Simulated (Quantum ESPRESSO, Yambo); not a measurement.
Related calculations, starting from BP (F-43m).

```xyz
2
Lattice="0.0000 2.2690 2.2690 2.2690 0.0000 2.2690 2.2690 2.2690 0.0000" Properties=species:S:1:pos:R:3 pbc="T T T"
B     0.0000    0.0000    0.0000
P     1.1345    1.1345    1.1345
```

The cell and positions come from the Crystallography Open Database and are kept as given unless a step says otherwise.

G0W0 on PBE (4×4×4 mesh, Godby-Needs plasmon pole) with the screening cutoff raised and the other setting held. Program: Yambo 5.3.0.

```tsv
run	1000 × cutoff^(−3/2) (eV^(−3/2))	G0W0 gap (eV)
73 bands, screening to 442.2 eV	0.1075	2.031
73 bands, screening to 285.7 eV	0.2071	2.029
73 bands, screening to 142.9 eV	0.5854	1.989
73 bands, screening to 88.4 eV	1.203	1.955
```

**Question.** Fit the values against 1000 × cutoff^(−3/2) by a straight line and predict the withheld run, 73 bands, screening to 353.7 eV (1000 × cutoff^(−3/2) = 0.1503). How good is the prediction?

Least squares: the means are x = 0.5258 and y = 2.001 eV; Σ(x − x̄)(y − ȳ) = -0.05337 and Σ(x − x̄)² = 0.7389, so the slope is -0.07222.

G0W0: 2.039 −0.0722 x eV, with an r.m.s. residual of 0.005 eV. It predicts 2.028 eV; the run gave 2.030 eV, a miss of +0.002 eV, 3 % of the range of the series. The prediction is good.

An intercept here is a limit in this one setting alone. Bands and cutoff are coupled, so one setting never gives the basis limit.

Limits: not at the basis limit; coarse k mesh.

Wall times in the study that this comes from, which may hold more runs than are used here (PBE, BP, 2 atoms, cutoff 68 Ry), all on 4 MPI ranks of Arm Neoverse V1, shared host:

| program | run | k-mesh | bands | wall time |
| --- | --- | --- | --- | --- |
| Quantum ESPRESSO's pw.x | SCF | 8×8×8 | – | 2.1 s |
| Quantum ESPRESSO's pw.x | states at fixed density | 4×4×4 | 279 | 12 s |

Each time is that of one step. Some steps read the files of earlier runs, which need not all be listed here.

[Paths, hosts, dates, memory and timing lines, banners, echoed tables and standing remarks are left out of the program output.]

[Logs are printed without paths, hosts, clocks, repeated set-up lines and the standing remarks that a program may print on its own settings, such as how far it seeks lower states.]

[Runs of the session that timed out or met a known fault of the program may be left out.]

[Hosts, paths, dates, database ids (printed as entryN), source tags and the programs' standing remarks are cut or masked in the printed files.]

[This study's Quantum ESPRESSO runs used version 7.5.]
